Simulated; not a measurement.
# What other settings do to the phonons of MgPd (Pm-3m), part 2 of 2

Wanted: the effect of changed and faulty phonon settings on MgPd (Pm-3m).

DFT PBEsol, scalar-relativistic, plane waves, PAW.

So far, highest frequency on the path or at a solved wavevector (cm⁻¹): step 3 (phonons on a q mesh) 321.

**5. Test: Gaussian smearing 0.3 eV**

The change under test: Gaussian smearing 0.3 eV. Smearing changes how the states near the Fermi level or the gap screen a displacement. Against the base run the input also has a 2×2×2 q mesh.

Input file input.yaml:

```yaml
crystal:
  lattice:
    - [3.1421578943, 0.0, 0.0]
    - [0.0, 3.1421578943, 0.0]
    - [0.0, 0.0, 3.1421578943]
  atoms:
    - { symbol: Mg, position: [0.0, 0.0, 0.0] }
    - { symbol: Pd, position: [0.5, 0.5, 0.5] }
kpoints:
  mp_grid: { grid: [16, 16, 16] }
hamiltonian:
  xc: pbesol
scf:
  occupations: { method: gaussian, width: 0.3 }
output:
  eigenvalues: true
phonons:
  method: dfpt
  qmesh: [2, 2, 2]
  temperatures: { t_max: 1000, t_step: 50 }
  qpath:
    path:
      - [[0.0, 0.0, 0.0], [0.0, 0.5, 0.0], [0.5, 0.5, 0.0], [0.0, 0.0, 0.0], [0.5, 0.5, 0.5], [0.0, 0.5, 0.0]]
      - [[0.5, 0.5, 0.5], [0.5, 0.5, 0.0]]
    npoints: 10
```

Run with:

```sh
$ dft run input.yaml --threads 4 --pin off --max-ram 7168MiB --backend cpu --events-out ev --progress --plain --runs-dir out
```

Numbers of over 12 decimals in the logs are rounded to 6 here.

The log of the run:

```text
[...]
Crystal: 2 atoms, lattice volume = 31.023 Å³
Basis set: ecut = 420 eV, 619 PW (Γ), exchange–correlation on 48×48×48 points (8 copies of the dense FFT grid, shifted against one another)
Bands: 18, of which v1, the nominal top of the filled ones, is band 14 counted from 1 (13 counted from 0)
Symmetry: 48 space group operations
k-points: 165 of 4096
[...]
SCF iter   1: F=—  HF=-8820.121371 eV  |F-HF|=—  |Δ(HF+E_count)|=         —  Δρ=9.10e-3  dr2=2.70e-2  ethr=1.77e-3  ⟨swp⟩=4.9  Hψ=12532  notcnv=0
[...]
SCF iter   7: F=-8820.116029 eV  HF=-8820.116029 eV  |F-HF|=0.00e0  |Δ(HF+E_count)|=  4.37e-11  Δρ=6.92e-8  dr2=4.05e-13  ethr=1.00e-12  ⟨swp⟩=6.0  Hψ=12211  notcnv=0
SCF 1 converged in 7 iterations: F = -8820.116029 eV  dr2 = 4.05e-13
[...]
SCF iter   7: F=-8820.116029 eV  HF=-8820.116029 eV  |F-HF|=1.82e-12  |Δ(HF+E_count)|=    0.00e0  Δρ=1.63e-9  dr2=6.20e-16  ethr=1.00e-12  ⟨swp⟩=1.0  Hψ=6600  notcnv=0
SCF 2 converged in 7 iterations: F = -8820.116029 eV  dr2 = 6.20e-16
[...]
SCF converged after 7 iterations
Free energy (F): -8820.116029 eV
[...]
Internal energy: -8820.081162 eV  (E = F + TS)
E sigma→0 (E₀):  -8820.098595 eV
Entropy (-TS):   -0.034867 eV (-17.434 meV/atom)
Fermi energy:    13.876423 eV
[...]
--- Band table (eV; the first three rows and the last of 165) ---
  k-point 0: bands = [... 10 lower, 9.7093, 11.7614, 11.7614, 11.7614, 20.9407, 20.9407, 20.9407, 23.7602]
  k-point 1: bands = [... 10 lower, 9.7378, 11.7272, 11.7272, 11.7653, 20.3335, 21.0320, 21.0320, 23.7082]
  k-point 2: bands = [... 10 lower, 9.8195, 11.6318, 11.6318, 11.7762, 19.1427, 21.2971, 21.2971, 23.5594]
  k-point 164: bands = [... 10 lower, 9.5443, 12.5269, 12.5269, 17.2586, 17.2586, 17.2586, 20.2678, 21.0750]
[...]
ASR residual: 4.899e-5 → 0.000e0 eV/Å²; symmetrization residual: 1.402e-6 eV/Å²
  ASR residual per site (eV/Å²): 3.46e-7 4.90e-5
  Γ frequencies (cm⁻¹): 0.00 0.00 0.00 248.44 248.44 248.44
--- Phonons (arbitrary-q DFPT): 4 irreducible q on the 2×2×2 mesh ---
[...]
interpolated dispersion: 62 rows × 6 modes
[...]
```

Run time: 2.4 min. Hardware: 4 threads of Arm Neoverse N1, shared host; peak memory 1.2 GiB.

This step gave:

```
sum-rule residual before enforcement                       : 4.90e-5 eV/Å²
highest frequency on the path or at a solved wavevector    : 318.1 cm⁻¹
mean frequency                                             : 184.7 cm⁻¹
highest optical mode at the zone centre (no LO-TO term)    : 248.4 cm⁻¹
lowest optical zone-centre mode                            : 248.4 cm⁻¹
lowest mode on the q mesh (acoustic modes at Γ apart)      : 78.34 cm⁻¹
edges of the widest gap between branches, on path and mesh : 127.2, 219.9 cm⁻¹
```

Frequencies (cm⁻¹) solved at each irreducible wavevector; negative means imaginary. Frequencies by wavevector, by row:

| q in reciprocal lattice units | star | mode 1 | mode 2 | mode 3 | mode 4 | mode 5 | mode 6 |
| --- | --- | --- | --- | --- | --- | --- | --- |
| 0 0 0 | 1 | 0 | 0 | 0 | 248.4 | 248.4 | 248.4 |
| 0 0 -0.5 | 3 | 117.4 | 117.4 | 127.2 | 230.6 | 230.6 | 318.1 |
| 0 -0.5 -0.5 | 3 | 78.3 | 78.3 | 123.4 | 219.9 | 294.8 | 294.8 |
| -0.5 -0.5 -0.5 | 1 | 118.4 | 118.4 | 118.4 | 296.2 | 296.2 | 296.2 |

Patterns of degenerate modes are one choice out of their space. The modes at Γ (shares of kinetic energy by element, %):

| mode | frequency (cm⁻¹) | symmetry | Mg % | Pd % |
| --- | --- | --- | --- | --- |
| 1 | 0.0 | acoustic | 19 | 81 |
| 2 | 0.0 | acoustic | 19 | 81 |
| 3 | 0.0 | acoustic | 19 | 81 |
| 4 | 248.4 | T1u | 81 | 19 |
| 5 | 248.4 | T1u | 81 | 19 |
| 6 | 248.4 | T1u | 81 | 19 |

With Gaussian smearing 0.3 eV the modes at Γ move by up to 0.1 cm⁻¹.

**6. Test: spin polarisation on**

The change under test: spin polarisation on. A non-magnetic cell should fall back to the same result. Against the base run the input also has no q mesh and Gaussian smearing of 0.05 eV.

Input file input.yaml:

```yaml
crystal:
  lattice:
    - [3.1421578943, 0.0, 0.0]
    - [0.0, 3.1421578943, 0.0]
    - [0.0, 0.0, 3.1421578943]
  atoms:
    - { symbol: Mg, position: [0.0, 0.0, 0.0], spin: 1.0 }
    - { symbol: Pd, position: [0.5, 0.5, 0.5] }
kpoints:
  mp_grid: { grid: [16, 16, 16] }
hamiltonian:
  xc: pbesol
scf:
  occupations: { method: gaussian, width: 0.05 }
output:
  eigenvalues: true
  populations: true
magnetization:
  spin_polarized: true
phonons:
  method: dfpt
```

The log of the run:

```text
[...]
Crystal: 2 atoms, lattice volume = 31.023 Å³
Basis set: ecut = 420 eV, 619 PW (Γ), exchange–correlation on 48×48×48 points (8 copies of the dense FFT grid, shifted against one another)
Bands: 19, of which v1, the nominal top of the filled ones, is band 14 counted from 1 (13 counted from 0)
Symmetry: 48 space group operations
[...]
k-points: 165 of 4096
[...]
Starting moments: Σ|m| = 1 μB on 1 of 2 sites
[...]
SCF 1 converged in 13 iterations: F = -8820.099226 eV  dr2 = 2.30e-11
[...]
Bands: 18, of which v1, the nominal top of the filled ones, is band 14 counted from 1 (13 counted from 0)
k-points: 405 of 4096 (irreducible under 8 space group operations, time reversal used)
[...]
Stability of the state it starts from, as read at its close in the collinear treatment: not read negative (Ritz values of 1 − χ₀K, real part plus size of imaginary part, from 0.67 to 0.94, by its mixing steps under the symmetry group of the SCF that read it); its run was given moments
[...]
SCF iter   4: F=-8820.099226 eV  HF=-8820.099226 eV  |F-HF|=3.64e-12  |Δ(HF+E_count)|=  3.64e-12  Δρ=5.20e-8 (↑5.20e-8 ↓5.20e-8)  dr2=2.43e-12  dr2_m=0.00e0  M=0.000 μB ∫|m|=0.000 μB  ethr=1.00e-12  ⟨swp⟩=3.2  Hψ=25104  notcnv=0
SCF 2 converged in 4 iterations: F = -8820.099226 eV  dr2 = 2.43e-12
[...]
SCF converged after 4 iterations
Magnetization: 0.0000 μB (14.0000 up, 14.0000 down)
Absolute magnetization: 0.0000 μB (∫|ρ↑−ρ↓|)
[...]
Per-site moments (μB) at R_I (Å): [(0.0, 1.122490), (0.0, 1.122490)]
Free energy (F): -8820.099226 eV
[...]
Internal energy: -8820.098218 eV  (E = F + TS)
E sigma→0 (E₀):  -8820.098722 eV
Entropy (-TS):   -0.001008 eV (-0.504 meV/atom)
Fermi energy:    13.871518 eV
[...]
--- Band table (eV; the first three rows and the last of 810) ---
  k-point 0 ↑: bands = [... 10 lower, 9.7095, 11.7619, 11.7619, 11.7619, 20.9407, 20.9407, 20.9407, 23.7601]
  k-point 1 ↑: bands = [... 10 lower, 9.7380, 11.7276, 11.7276, 11.7657, 20.3335, 21.0320, 21.0320, 23.7081]
  k-point 2 ↑: bands = [... 10 lower, 9.8197, 11.6323, 11.6323, 11.7767, 19.1427, 21.2971, 21.2971, 23.5592]
  k-point 404 ↓: bands = [... 10 lower, 9.5446, 12.5272, 12.5272, 17.2588, 17.2588, 17.2588, 20.2675, 21.0749]
[...]
ASR residual: 9.702e-5 → 0.000e0 eV/Å²; symmetrization residual: 4.010e-6 eV/Å²
  ASR residual per site (eV/Å²): 2.37e-5 9.70e-5
  Γ frequencies (cm⁻¹): 0.00 0.00 0.00 248.32 248.32 248.32
[...]
--- Löwdin populations: 2 sites ---
  site symbol       q [e]    m [muB]
     0     Mg      9.4523     0.0000
     1     Pd     17.7322     0.0000
  spilling = 0.029126 (of n_electrons = 28.000000)
```

The job ended after 51 s (4 threads; peak memory 1.2 GiB; 3.2 min of CPU time).

This step gave:

```yaml
sum_rule_residual_before_enforcement: 9.70e-5 eV/Å²
highest_optical_mode_at_the_zone_centre_no_lo_to_term: 248.3 cm⁻¹
lowest_optical_zone_centre_mode: 248.3 cm⁻¹
```

Patterns of degenerate modes are one choice out of their space. Modes at Γ, with each element's share of the kinetic energy:

| mode | frequency (cm⁻¹) | symmetry | Mg % | Pd % |
| --- | --- | --- | --- | --- |
| 1 | 0.0 | acoustic | 19 | 81 |
| 2 | 0.0 | acoustic | 19 | 81 |
| 3 | 0.0 | acoustic | 19 | 81 |
| 4 | 248.3 | T1u | 81 | 19 |
| 5 | 248.3 | T1u | 81 | 19 |
| 6 | 248.3 | T1u | 81 | 19 |

With spin polarisation on the modes at Γ move by less than 0.1 cm⁻¹.

**7. Test: response accuracy high**

The change under test: response accuracy high. The key sets when the response loops end. Against the base run the input also has a 2×2×2 q mesh.

Input file input.yaml:

```yaml
crystal:
  lattice:
    - [3.1421578943, 0.0, 0.0]
    - [0.0, 3.1421578943, 0.0]
    - [0.0, 0.0, 3.1421578943]
  atoms:
    - { symbol: Mg, position: [0.0, 0.0, 0.0] }
    - { symbol: Pd, position: [0.5, 0.5, 0.5] }
kpoints:
  mp_grid: { grid: [16, 16, 16] }
hamiltonian:
  xc: pbesol
scf:
  occupations: { method: methfessel_paxton, width: 0.2 }
output:
  eigenvalues: true
phonons:
  method: dfpt
  qmesh: [2, 2, 2]
  temperatures: { t_max: 1000, t_step: 50 }
  qpath:
    path:
      - [[0.0, 0.0, 0.0], [0.0, 0.5, 0.0], [0.5, 0.5, 0.0], [0.0, 0.0, 0.0], [0.5, 0.5, 0.5], [0.0, 0.5, 0.0]]
      - [[0.5, 0.5, 0.5], [0.5, 0.5, 0.0]]
    npoints: 10
  response_accuracy: high
```

The log of the run:

```text
[...]
Crystal: 2 atoms, lattice volume = 31.023 Å³
Basis set: ecut = 420 eV, 619 PW (Γ), exchange–correlation on 48×48×48 points (8 copies of the dense FFT grid, shifted against one another)
Bands: 18, of which v1, the nominal top of the filled ones, is band 14 counted from 1 (13 counted from 0)
Symmetry: 48 space group operations
k-points: 165 of 4096
[...]
SCF iter   1: F=—  HF=-8820.104123 eV  |F-HF|=—  |Δ(HF+E_count)|=         —  Δρ=8.86e-3  dr2=2.53e-2  ethr=1.77e-3  ⟨swp⟩=5.0  Hψ=13440  notcnv=0
[...]
SCF iter   7: F=-8820.098612 eV  HF=-8820.098612 eV  |F-HF|=0.00e0  |Δ(HF+E_count)|=  5.09e-11  S|Δr|=    0.00e0  Δρ=8.67e-8  dr2=9.53e-13  ethr=1.00e-12  ⟨swp⟩=5.6  Hψ=12099  notcnv=0
SCF 1 converged in 7 iterations: F = -8820.098612 eV  dr2 = 9.53e-13
[...]
SCF iter   3: F=-8820.098612 eV  HF=-8820.098612 eV  |F-HF|=1.82e-12  |Δ(HF+E_count)|=  5.46e-12  S|Δr|=    0.00e0  Δρ=1.34e-7  dr2=4.31e-12  ethr=1.00e-12  ⟨swp⟩=1.5  Hψ=7654  notcnv=0
SCF 2 converged in 3 iterations: F = -8820.098612 eV  dr2 = 4.31e-12
[...]
SCF converged after 7 iterations
[...]
Free energy (F): -8820.098612 eV
[...]
Internal energy: -8820.099341 eV  (E = F + TS)
E sigma→0 (E₀):  -8820.098794 eV
Entropy (-TS):   0.000729 eV (0.364 meV/atom)
Fermi energy:    13.873650 eV
[...]
--- Band table (eV; the first three rows and the last of 165) ---
  k-point 0: bands = [... 10 lower, 9.7122, 11.7647, 11.7647, 11.7647, 20.9407, 20.9407, 20.9407, 23.7605]
  k-point 1: bands = [... 10 lower, 9.7407, 11.7304, 11.7304, 11.7685, 20.3336, 21.0320, 21.0320, 23.7085]
  k-point 2: bands = [... 10 lower, 9.8223, 11.6350, 11.6350, 11.7795, 19.1430, 21.2972, 21.2972, 23.5595]
  k-point 164: bands = [... 10 lower, 9.5465, 12.5306, 12.5306, 17.2593, 17.2593, 17.2593, 20.2667, 21.0756]
[...]
ASR residual: 2.028e-5 → 0.000e0 eV/Å²; symmetrization residual: 7.726e-9 eV/Å²
  ASR residual per site (eV/Å²): 1.59e-5 2.03e-5
  Γ frequencies (cm⁻¹): 0.00 0.00 0.00 248.30 248.30 248.30
--- Phonons (arbitrary-q DFPT): 4 irreducible q on the 2×2×2 mesh ---
[...]
interpolated dispersion: 62 rows × 6 modes
[...]
```

Wall time 2.7 min (4 threads); peak memory 1.2 GiB; 11 min of CPU time.

This step gave:

```yaml
sum_rule_residual_before_enforcement: 2.03e-5 eV/Å²
highest_frequency_on_the_path_or_at_a_solved_wavevector: 320.6 cm⁻¹
mean_frequency: 184.6 cm⁻¹
lowest_mode_on_the_q_mesh_acoustic_modes_at_gamma_apart: 77.61 cm⁻¹
edges_of_the_widest_gap_between_branches_on_path_and_mesh: 127.3, 219.7 cm⁻¹
```

Frequencies (cm⁻¹) solved at each irreducible wavevector; negative means imaginary. Frequencies by wavevector, by row:

| q in reciprocal lattice units | star | mode 1 | mode 2 | mode 3 | mode 4 | mode 5 | mode 6 |
| --- | --- | --- | --- | --- | --- | --- | --- |
| 0 0 0 | 1 | 0 | 0 | 0 | 248.3 | 248.3 | 248.3 |
| 0 0 -0.5 | 3 | 117.5 | 117.5 | 127.3 | 230.5 | 230.5 | 320.6 |
| 0 -0.5 -0.5 | 3 | 77.6 | 77.6 | 122.2 | 219.7 | 294.6 | 294.6 |
| -0.5 -0.5 -0.5 | 1 | 118.4 | 118.4 | 118.4 | 296.4 | 296.4 | 296.4 |

Patterns of degenerate modes are one choice out of their space. Modes at Γ, with each element's share of the kinetic energy:

| mode | frequency (cm⁻¹) | symmetry | Mg % | Pd % |
| --- | --- | --- | --- | --- |
| 1 | 0.0 | acoustic | 19 | 81 |
| 2 | 0.0 | acoustic | 19 | 81 |
| 3 | 0.0 | acoustic | 19 | 81 |
| 4 | 248.3 | T1u | 81 | 19 |
| 5 | 248.3 | T1u | 81 | 19 |
| 6 | 248.3 | T1u | 81 | 19 |

With response accuracy high the modes at Γ move by less than 0.1 cm⁻¹.

**8. Outcome**

```json
{
  "highest optical mode at the zone centre (no LO-TO term), base": "248 cm⁻¹",
  "lowest optical zone-centre mode, base": "248 cm⁻¹",
  "highest optical mode at the zone centre (no LO-TO term), Gaussian smearing 0.3 eV": "248 cm⁻¹",
  "lowest optical zone-centre mode, Gaussian smearing 0.3 eV": "248 cm⁻¹",
  "highest optical mode at the zone centre (no LO-TO term), spin polarisation on": "248 cm⁻¹",
  "lowest optical zone-centre mode, spin polarisation on": "248 cm⁻¹",
  "highest optical mode at the zone centre (no LO-TO term), response accuracy high": "248 cm⁻¹",
  "lowest optical zone-centre mode, response accuracy high": "248 cm⁻¹"
}
```

Of the tests that ran, the largest move (79.0 cm⁻¹) comes with a larger cell. With a larger cell the modes at Γ move by up to 79.0 cm⁻¹, and the result is not to be trusted. With Gaussian smearing 0.3 eV the modes at Γ move by up to 0.1 cm⁻¹. With spin polarisation on the modes at Γ move by less than 0.1 cm⁻¹. With response accuracy high the modes at Γ move by less than 0.1 cm⁻¹. With no gap, or one that is small against the smearing, the frequencies hang on the k mesh and the smearing, most of all near Kohn anomalies. A phonon run warned that its eigensolver left some bands unconverged in a pass. These are harmonic frequencies at zero temperature: anharmonic shifts, linewidths and thermal expansion are left out.

[Logs are printed without paths, hosts, clocks, repeated set-up lines and the standing remarks that a program may print on its own settings, such as how far it seeks lower states.]

[Hosts, paths, dates, database ids (printed as entryN), source tags and the programs' standing remarks are cut or masked in the printed files.]
